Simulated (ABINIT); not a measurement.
An input for ABINIT 10.8.3 (BN (R3m)):

```
acell 3*1.0 Angstrom
rprim 
  1.251121783212 0.722335498301 3.372934403305
  -1.251121783212 0.722335498301 3.372934403305
  -0.000000000000 -1.444670996678 3.372934403289
ntypat 2
znucl 5 7
natom 2
typat 1 2
xred 
  0.999671200000 0.999671200000 0.999671200000
  0.332761800000 0.332761800000 0.332761800000
pp_dirpath "pseudos"
pseudos "B.upf, N.upf"
ecut 36
ngkpt 8 8 8
nshiftk 1
shiftk 0 0 0
kptopt 1
chksymbreak 0
istwfk *1
occopt 1
irdwfk 1
optdriver 3
nband 96
ecuteps 7.48
inclvkb 2
awtr 1
symchi 1
indata_prefix "in"
outdata_prefix "out"
tmpdata_prefix "tmp"
```

```sh
OMP_NUM_THREADS=1 mpirun -n 4 abinit run.abi > log
```

How long will it take on 4 MPI ranks of Arm Neoverse V2, shared host, and how much memory?

It took 8.7 min; on shared hardware allow 4.3 min to 17 min. Peak host memory was 2.7 GiB.

[Paths, hosts, dates, memory and timing lines, banners, echoed tables and standing remarks are left out of the program output.]

[Logs are printed without paths, hosts, clocks, repeated set-up lines and the standing remarks that a program may print on its own settings, such as how far it seeks lower states.]

[Runs of the session that timed out or met a known fault of the program may be left out.]

[Hosts, paths, dates, database ids (printed as entryN), source tags and the programs' standing remarks are cut or masked in the printed files.]

[G0W0 gaps are taken among the corrected bands and points alone; a level outside them can change the order at an edge.]

[Where the unnamed code stands beside ABINIT at settings called matched, ABINIT's density can come from a denser mesh and the files from another edition; pairs whose starting gaps differed by over 0.03 eV were left out, so agreement reads better than it is.]
